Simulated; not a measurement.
# CdSe under biaxial strain, [001] free

How do the gap, the valleys and the masses of CdSe change in a film strained to its substrate, grown along [001]? The cell was relaxed beforehand at this level; its volume lies 0.3 % under that of the starting entry.

Calculated with an electronic-structure code; DFT r2SCAN, scalar-relativistic, plane waves, PAW; PAW set soft_1.

### 1. The structure

Symmetry: F-43m, No. 216, cubic system. Conventional cell: a = 6.134 Å, b = 6.134 Å, c = 6.134 Å, α = 90.00°, β = 90.00°, γ = 90.00°. Cd has 4 Se at 2.66 Å nearest. Nearest to Se lie 4 Cd at 2.66 Å. Farther neighbours and most contacts between anions are not listed.

### 2. Tight relaxation

The runs that follow take small differences, which need a base closer to rest than an ordinary relaxation gives.

Contents of input.yaml:

```yaml
crystal:
  lattice:
    - [0.0, 3.0669793905, 3.0669793905]
    - [3.0669793905, 0.0, 3.0669793905]
    - [3.0669793905, 3.0669793905, 0.0]
  atoms:
    - { symbol: Cd, position: [0.0, 0.0, 0.0] }
    - { symbol: Se, position: [0.25, 0.25, 0.25] }
kpoints:
  mp_grid: { grid: [6, 6, 6] }
hamiltonian:
  xc: r2scan
  pseudopotentials: { kind: paw, paw: { folder: soft_1 } }
scf:
  occupations: { method: fixed }
output:
  forces: true
  stress: true
  eigenvalues: true
relax:
  adjacent_minimum: "off"
  f_tol: 0.001
  max_steps: 60
  cell: { stress_tol: 0.01 }
```

The run is started by

```sh
$ dft run input.yaml --threads 4 --pin off --max-ram 9216MiB --backend cpu --events-out ev --progress --plain --runs-dir out
```

Numbers of over 12 decimals in the logs are rounded to 6 here.

Log:

```text
Engine: dft, aarch64-unknown-linux-gnu
Pseudopotentials: kind: paw
Pseudopotential: Cd, paw, valence charge 20, recommended cutoff 500 eV (meta_gga), soft_1/Cd.paw
Pseudopotential: Se, paw, valence charge 16, recommended cutoff 500 eV (meta_gga), soft_1/Se.paw
Functional definition: r2SCAN
  parameter k0 = 0.174
  parameter k1 = 0.065
  parameter a1 = 4.9479
[...]
--- Relaxed structure (1 steps of the walk, 1 accepted, 1 SCFs on fresh bases) ---
  F+E_penalty+E_count = -13747.90819758 eV   max|allowed force component| = 7.257e-17 eV/Å   (the final SCF, on the basis selected at the relaxed cell)
  cell:  # Å, volume = 57.6982 Å³
    - [0.0, 3.0669793905, 3.0669793905]
    - [3.0669793905, 0.0, 3.0669793905]
    - [3.0669793905, 3.0669793905, 0.0]
  atoms:
    - { symbol: Cd, position: [0.0, 0.0, 0.0] }
    - { symbol: Se, position: [0.25, 0.25, 0.25] }
[key lines of the parts left out:]
SCF converged after 5 iterations
Free energy (F): -13747.908198 eV
Fermi energy:    6.644726 eV
P = ⅓ Tr σ = -0.0006 GPa (-0.006 kbar)
```

The job ended after 3.1 s (4 threads of Arm Neoverse V2, shared host; peak memory 0.48 GiB; 10 s of CPU time).

Little changed from the start: no atom moved by 0.005 Å and no cell edge by 0.1 %.

This step gave:

```yaml
free_energy: -13747.9082 eV
pressure: -5.60e-4 GPa
energy_per_atom: -6873.9541 eV
volume_per_atom: 28.85 Å³/atom
vbm_k: 0, 0, 0
cbm_k: 0, 0, 0
gap_on_the_ground_state_mesh: 1.032 eV
direct_gap_on_the_ground_state_mesh: 1.032 eV
```

### 3. Cell, strain +0 %

A single point: the atoms stay put, and the electrons are solved self-consistently.

The unstrained member of the series.

input.yaml, the sections that differ from step 2:

```yaml
scf:
  occupations: { method: gaussian, width: 0.02 }
# crystal, kpoints, hamiltonian, output: as in step 2
# relax: removed
```

Log:

```text
[...]
Crystal: 2 atoms, lattice volume = 57.698 Å³
Basis set: ecut = 500 eV, 1459 PW (Γ), exchange–correlation on 128×128×128 points (64 copies of the dense FFT grid, shifted against one another)
Bands: 22, of which v1, the nominal top of the filled ones, is band 18 counted from 1 (17 counted from 0)
Symmetry: 24 space group operations
[...]
--- Band table (eV; the first three rows and the last of 16) ---
  k-point 0: bands = [... 14 lower, -1.0978, 6.6447, 6.6447, 6.6447, 7.6764, 13.1241, 13.1241, 13.1241]
  k-point 1: bands = [... 14 lower, -1.0983, 5.0468, 6.4446, 6.4446, 8.9193, 12.8067, 13.4420, 13.4420]
  k-point 2: bands = [... 14 lower, -1.0734, 3.2307, 6.0871, 6.0871, 9.4830, 13.5723, 13.6563, 13.6563]
  k-point 15: bands = [... 14 lower, -0.6537, 2.7635, 4.5607, 4.5968, 11.3602, 11.6588, 14.7222, 15.1171]
[key lines of the parts left out:]
SCF converged after 8 iterations
Free energy (F): -13747.908198 eV
Fermi energy:    7.160766 eV
P = ⅓ Tr σ = -0.0006 GPa (-0.006 kbar)
```

It took 1.7 s on 4 threads; peak memory 0.46 GiB.

The pressure is 0.00 GPa.

The run ends at a pressure of 0.00 GPa.

### 4. Band edges, strain +0 %

The curvature is taken from levels at small steps around each extremum, in 13 directions and at two step lengths.

input.yaml, the sections that differ from step 3:

```yaml
scf:
  occupations: { method: gaussian, width: 0.01 }
  n_extra_bands: 8
output:
  eigenvalues: true
  eigenstates:
    kpoints:
      - [0.0, 0.0, 0.0]
      - [0.0, 0.003904999, 0.003904999]
      - [0.003904999, 0.0, 0.003904999]
      - [0.003904999, 0.003904999, 0.0]
      - [0.002761252, 0.002761252, 0.005522503]
      - [-0.002761252, 0.002761252, 0.0]
      - [0.002761252, 0.005522503, 0.002761252]
      - [-0.002761252, 0.0, 0.002761252]
      [... 98 more points cut here ...]
checkpoint:
  read: start.run
  write: ck
  compress: false
  write_wavefunctions: false
  write_every: 100000
# crystal, kpoints, hamiltonian: as in step 3
```

Log:

```text
[...]
Crystal: 2 atoms, lattice volume = 57.698 Å³
Basis set: ecut = 500 eV, 1459 PW (Γ), exchange–correlation on 128×128×128 points (64 copies of the dense FFT grid, shifted against one another)
Bands: 26, of which v1, the nominal top of the filled ones, is band 18 counted from 1 (17 counted from 0)
Symmetry: 24 space group operations
[...]
k-points: 16 of 216 (time reversal used)
[...]
--- Band table (eV; the first three rows and the last of 16) ---
  k-point 0: bands = [... 14 lower, -1.0978, 6.6447, 6.6447, 6.6447, 7.6764, 13.1241, 13.1241, 13.1241, ... 4 higher]
  k-point 1: bands = [... 14 lower, -1.0983, 5.0468, 6.4446, 6.4446, 8.9193, 12.8067, 13.4420, 13.4420, ... 4 higher]
  k-point 2: bands = [... 14 lower, -1.0734, 3.2307, 6.0871, 6.0871, 9.4830, 13.5723, 13.6563, 13.6563, ... 4 higher]
  k-point 15: bands = [... 14 lower, -0.6537, 2.7635, 4.5607, 4.5968, 11.3602, 11.6588, 14.7222, 15.1171, ... 4 higher]
[key lines of the parts left out:]
SCF converged after 2 iterations
Free energy (F): -13747.908198 eV
Fermi energy:    7.160611 eV
```

The job ended after 5.1 s (4 threads; peak memory 0.46 GiB).

Principal masses from central differences at 0.008 and 0.03 1/Å; none where several bands meet, where no mass tensor could be fitted or where the gap at the point is too small for a parabola. Band extrema:

| band | point | k1 | k2 | k3 | valleys in the zone | degeneracy | E - E_VBM (eV) | direct gap there (eV) | m1 (m_e) | m2 (m_e) | m3 (m_e) | DOS mass of one valley (m_e) | conductivity mass (m_e) | non-parabolicity (1/eV) |
| --- | --- | --- | --- | --- | --- | --- | --- | --- | --- | --- | --- | --- | --- | --- |
| conduction | Γ | 0 | 0 | 0 | 1 | 1 | 1.032 | 1.032 | 0.0924 | 0.0924 | 0.0924 | 0.0924 | 0.0924 | 0.95 |
| valence | Γ | 0 | 0 | 0 | 1 | 3 | 0 | 1.032 | - | - | - | - | - | - |

The gap is 1.032 eV. Spin–orbit coupling, left out, would remix the top valence bands.

### 5. Cell, strain -0.5 %

The strain in the plane is imposed. The free axis is adjusted in a few runs until its stress vanishes, with the ions relaxed where symmetry leaves them free; the last run is shown.

The cell differs from the one that the last finished run ended in (c 4.337 → 4.316 Å, α 60.0 → 60.2°, β 60.0 → 60.2°, γ 60.0 → 59.6°; other edges change by under 0.2 %).

input.yaml, the sections that differ from step 4:

```yaml
crystal:
  lattice:
    - [0.0, 3.0516444935, 3.0890959954]
    - [3.0516444935, 0.0, 3.0890959954]
    - [3.0516444935, 3.0516444935, 0.0]
  atoms:
    - { symbol: Cd, position: [0.0, 0.0, 0.0] }
    - { symbol: Se, position: [0.25, 0.25, 0.25] }
scf:
  occupations: { method: gaussian, width: 0.02 }
output:
  forces: true
  stress: true
  eigenvalues: true
# kpoints, hamiltonian: as in step 4
# checkpoint: removed
```

Log:

```text
[...]
Crystal: 2 atoms, lattice volume = 57.535 Å³
Basis set: ecut = 500 eV, 1459 PW (Γ), exchange–correlation on 128×128×128 points (64 copies of the dense FFT grid, shifted against one another)
Bands: 22, of which v1, the nominal top of the filled ones, is band 18 counted from 1 (17 counted from 0)
Symmetry: 8 space group operations
[...]
--- Band table (eV; the first three rows and the last of 30) ---
  k-point 0: bands = [... 14 lower, -1.0627, 6.6578, 6.6970, 6.6970, 7.7217, 13.1633, 13.1633, 13.1678]
  k-point 1: bands = [... 14 lower, -1.0638, 5.0822, 6.4660, 6.4997, 8.9653, 12.8466, 13.4780, 13.4911]
  k-point 2: bands = [... 14 lower, -1.0386, 3.2589, 6.0997, 6.1471, 9.5267, 13.5873, 13.6952, 13.7334]
  k-point 29: bands = [... 14 lower, -0.7177, 2.6627, 4.9147, 4.9147, 10.2160, 10.8970, 16.1514, 17.5194]
[key lines of the parts left out:]
SCF converged after 8 iterations
Free energy (F): -13747.907794 eV
Fermi energy:    7.209491 eV
P = ⅓ Tr σ = 0.1433 GPa (1.433 kbar)
```

It took 2.5 s on 4 threads; peak memory 0.49 GiB; 9 s of CPU time.

With a free strain of +0.72 %, built into this cell, the stress on the free axis is gone.

### 6. Band edges, strain -0.5 %

input.yaml, the sections that differ from step 5:

```yaml
scf:
  occupations: { method: gaussian, width: 0.01 }
  n_extra_bands: 8
output:
  eigenvalues: true
  eigenstates:
    kpoints:
      - [0.0, 0.0, 0.0]
      - [0.0, 0.003885474, 0.003885474]
      - [0.003885474, 0.0, 0.003885474]
      - [0.003933159, 0.003933159, 0.0]
      - [0.002747445, 0.002747445, 0.005494891]
      - [-0.002747445, 0.002747445, 0.0]
      - [0.002781164, 0.005528609, 0.002747445]
      - [-0.002781164, -3.3718e-05, 0.002747445]
      [... 98 more points cut here ...]
checkpoint:
  read: start.run
  write: ck
  compress: false
  write_wavefunctions: false
  write_every: 100000
# crystal, kpoints, hamiltonian: as in step 5
```

Log:

```text
[...]
Crystal: 2 atoms, lattice volume = 57.535 Å³
Basis set: ecut = 500 eV, 1459 PW (Γ), exchange–correlation on 128×128×128 points (64 copies of the dense FFT grid, shifted against one another)
Bands: 26, of which v1, the nominal top of the filled ones, is band 18 counted from 1 (17 counted from 0)
Symmetry: 8 space group operations
[...]
k-points: 30 of 216 (time reversal used)
[...]
--- Band table (eV; the first three rows and the last of 30) ---
  k-point 0: bands = [... 14 lower, -1.0627, 6.6578, 6.6970, 6.6970, 7.7217, 13.1633, 13.1633, 13.1678, ... 4 higher]
  k-point 1: bands = [... 14 lower, -1.0638, 5.0822, 6.4660, 6.4997, 8.9653, 12.8466, 13.4780, 13.4911, ... 4 higher]
  k-point 2: bands = [... 14 lower, -1.0386, 3.2589, 6.0998, 6.1471, 9.5267, 13.5873, 13.6952, 13.7334, ... 4 higher]
  k-point 29: bands = [... 14 lower, -0.7177, 2.6628, 4.9147, 4.9147, 10.2160, 10.8970, 16.1514, 17.5194, ... 4 higher]
[key lines of the parts left out:]
SCF converged after 2 iterations
Free energy (F): -13747.907794 eV
Fermi energy:    7.209395 eV
```

The job ended after 5.8 s (4 threads; peak memory 0.48 GiB; 22 s of CPU time).

Principal masses from central differences at 0.008 and 0.03 1/Å; none where several bands meet, where no mass tensor could be fitted or where the gap at the point is too small for a parabola. Band extrema:

| band | point | k1 | k2 | k3 | valleys in the zone | degeneracy | E - E_VBM (eV) | direct gap there (eV) | m1 (m_e) | m2 (m_e) | m3 (m_e) | DOS mass of one valley (m_e) | conductivity mass (m_e) | non-parabolicity (1/eV) |
| --- | --- | --- | --- | --- | --- | --- | --- | --- | --- | --- | --- | --- | --- | --- |
| conduction | Γ | 0 | 0 | 0 | 1 | 1 | 1.025 | 1.025 | 0.0922 | 0.0922 | 0.0937 | 0.0927 | 0.0927 | 0.95 |
| valence | Γ | 0 | 0 | 0 | 1 | 2 | 0 | 1.025 | - | - | - | - | - | - |

The gap is 1.025 eV, -7 meV against the first member of the series.

### 7. Cell, strain +0.5 %

The cell differs from the one that the last finished run ended in (a 4.342 → 4.333 Å, b 4.342 → 4.333 Å, c 4.316 → 4.359 Å, α 60.2 → 59.8°, β 60.2 → 59.8°, γ 59.6 → 60.4°).

input.yaml, the sections that differ from step 6:

```yaml
crystal:
  lattice:
    - [0.0, 3.0823142875, 3.0448627856]
    - [3.0823142875, 0.0, 3.0448627856]
    - [3.0823142875, 3.0823142875, 0.0]
  atoms:
    - { symbol: Cd, position: [0.0, 0.0, 0.0] }
    - { symbol: Se, position: [0.25, 0.25, 0.25] }
scf:
  occupations: { method: gaussian, width: 0.02 }
output:
  forces: true
  stress: true
  eigenvalues: true
# kpoints, hamiltonian: as in step 6
# checkpoint: removed
```

Log:

```text
[...]
Crystal: 2 atoms, lattice volume = 57.856 Å³
Basis set: ecut = 500 eV, 1459 PW (Γ), exchange–correlation on 128×128×128 points (64 copies of the dense FFT grid, shifted against one another)
Bands: 22, of which v1, the nominal top of the filled ones, is band 18 counted from 1 (17 counted from 0)
Symmetry: 8 space group operations
[...]
--- Band table (eV; the first three rows and the last of 30) ---
  k-point 0: bands = [... 14 lower, -1.1294, 6.5941, 6.5941, 6.6315, 7.6319, 13.0835, 13.0881, 13.0881]
  k-point 1: bands = [... 14 lower, -1.1305, 5.0123, 6.3914, 6.4240, 8.8745, 12.7647, 13.3955, 13.4124]
  k-point 2: bands = [... 14 lower, -1.1042, 3.2039, 6.0291, 6.0752, 9.4393, 13.5100, 13.5815, 13.6707]
  k-point 29: bands = [... 14 lower, -0.7639, 2.7012, 4.7892, 4.7892, 10.0936, 10.6718, 16.2024, 17.3824]
[key lines of the parts left out:]
SCF converged after 8 iterations
Free energy (F): -13747.907808 eV
Fermi energy:    7.131700 eV
P = ⅓ Tr σ = -0.1443 GPa (-1.443 kbar)
```

It took 2.5 s on 4 threads; peak memory 0.49 GiB.

With a free strain of -0.72 %, built into this cell, the stress on the free axis is gone.

### 8. Band edges, strain +0.5 %

input.yaml, the sections that differ from step 7:

```yaml
scf:
  occupations: { method: gaussian, width: 0.01 }
  n_extra_bands: 8
output:
  eigenvalues: true
  eigenstates:
    kpoints:
      - [0.0, 0.0, 0.0]
      - [0.0, 0.003924524, 0.003924524]
      - [0.003924524, 0.0, 0.003924524]
      - [0.00387684, 0.00387684, 0.0]
      - [0.002775058, 0.002775058, 0.005550116]
      - [-0.002775058, 0.002775058, 0.0]
      - [0.00274134, 0.005516397, 0.002775058]
      - [-0.00274134, 3.3718e-05, 0.002775058]
      [... 98 more points cut here ...]
checkpoint:
  read: start.run
  write: ck
  compress: false
  write_wavefunctions: false
  write_every: 100000
# crystal, kpoints, hamiltonian: as in step 7
```

Log:

```text
[...]
Crystal: 2 atoms, lattice volume = 57.856 Å³
Basis set: ecut = 500 eV, 1459 PW (Γ), exchange–correlation on 128×128×128 points (64 copies of the dense FFT grid, shifted against one another)
Bands: 26, of which v1, the nominal top of the filled ones, is band 18 counted from 1 (17 counted from 0)
Symmetry: 8 space group operations
[...]
k-points: 30 of 216 (time reversal used)
[...]
--- Band table (eV; the first three rows and the last of 30) ---
  k-point 0: bands = [... 14 lower, -1.1294, 6.5941, 6.5941, 6.6315, 7.6319, 13.0835, 13.0881, 13.0881, ... 4 higher]
  k-point 1: bands = [... 14 lower, -1.1305, 5.0123, 6.3914, 6.4240, 8.8745, 12.7647, 13.3955, 13.4124, ... 4 higher]
  k-point 2: bands = [... 14 lower, -1.1042, 3.2039, 6.0291, 6.0752, 9.4393, 13.5100, 13.5815, 13.6707, ... 4 higher]
  k-point 29: bands = [... 14 lower, -0.7638, 2.7013, 4.7892, 4.7892, 10.0936, 10.6718, 16.2024, 17.3824, ... 4 higher]
[key lines of the parts left out:]
SCF converged after 2 iterations
Free energy (F): -13747.907808 eV
Fermi energy:    7.131706 eV
```

Run time: 5.7 s. Hardware: 4 threads; peak memory 0.48 GiB.

Principal masses from central differences at 0.008 and 0.03 1/Å; none where several bands meet, where no mass tensor could be fitted or where the gap at the point is too small for a parabola; none for the valence maximum, since another band lies close below it and the curvature changes within a few kT or between the two step lengths. Band extrema:

| band | point | k1 | k2 | k3 | valleys in the zone | degeneracy | E - E_VBM (eV) | direct gap there (eV) | m1 (m_e) | m2 (m_e) | m3 (m_e) | DOS mass of one valley (m_e) | conductivity mass (m_e) | non-parabolicity (1/eV) |
| --- | --- | --- | --- | --- | --- | --- | --- | --- | --- | --- | --- | --- | --- | --- |
| conduction | Γ | 0 | 0 | 0 | 1 | 1 | 1 | 1 | 0.0911 | 0.0925 | 0.0925 | 0.092 | 0.092 | 0.96 |
| valence | Γ | 0 | 0 | 0 | 1 | 1 | 0 | 1 | - | - | - | - | - | - |

The gap is 1.000 eV, -31 meV against the first member of the series.

### 9. Cell, strain -1 %

The cell differs from the one that the last finished run ended in (a 4.333 → 4.347 Å, b 4.333 → 4.347 Å, c 4.359 → 4.294 Å, α 59.8 → 60.4°, β 59.8 → 60.4°, γ 60.4 → 59.2°).

input.yaml, the sections that differ from step 8:

```yaml
crystal:
  lattice:
    - [0.0, 3.0363095966, 3.1112126003]
    - [3.0363095966, 0.0, 3.1112126003]
    - [3.0363095966, 3.0363095966, 0.0]
  atoms:
    - { symbol: Cd, position: [0.0, 0.0, 0.0] }
    - { symbol: Se, position: [0.25, 0.25, 0.25] }
scf:
  occupations: { method: gaussian, width: 0.02 }
output:
  forces: true
  stress: true
  eigenvalues: true
# kpoints, hamiltonian: as in step 8
# checkpoint: removed
```

Log:

```text
[...]
Crystal: 2 atoms, lattice volume = 57.366 Å³
Basis set: ecut = 500 eV, 1443 PW (Γ), exchange–correlation on 128×128×128 points (64 copies of the dense FFT grid, shifted against one another)
Bands: 22, of which v1, the nominal top of the filled ones, is band 18 counted from 1 (17 counted from 0)
Symmetry: 8 space group operations
[...]
--- Band table (eV; the first three rows and the last of 30) ---
  k-point 0: bands = [... 14 lower, -1.0265, 6.6707, 6.7511, 6.7511, 7.7677, 13.2056, 13.2056, 13.2144]
  k-point 1: bands = [... 14 lower, -1.0282, 5.1185, 6.4882, 6.5566, 9.0126, 12.8841, 13.5208, 13.5429]
  k-point 2: bands = [... 14 lower, -1.0002, 3.2886, 6.1133, 6.2092, 9.5705, 13.5728, 13.7699, 13.8130]
  k-point 29: bands = [... 14 lower, -0.6935, 2.6457, 4.9805, 4.9805, 10.2819, 11.0116, 16.1275, 17.5903]
[key lines of the parts left out:]
SCF converged after 8 iterations
Free energy (F): -13747.906630 eV
Fermi energy:    7.259553 eV
P = ⅓ Tr σ = 0.2873 GPa (2.873 kbar)
```

Run time: 2.3 s. Hardware: 4 threads; peak memory 0.48 GiB.

With a free strain of +1.44 %, built into this cell, the stress on the free axis is gone.

(Part 1 of 3 ends here.)

[Launcher and loader lines and one remark on files are left out of these logs.]

[Logs are printed without paths, hosts, clocks, repeated set-up lines and the standing remarks that a program may print on its own settings, such as how far it seeks lower states.]

[Hosts, paths, dates, database ids (printed as entryN), source tags and the programs' standing remarks are cut or masked in the printed files.]
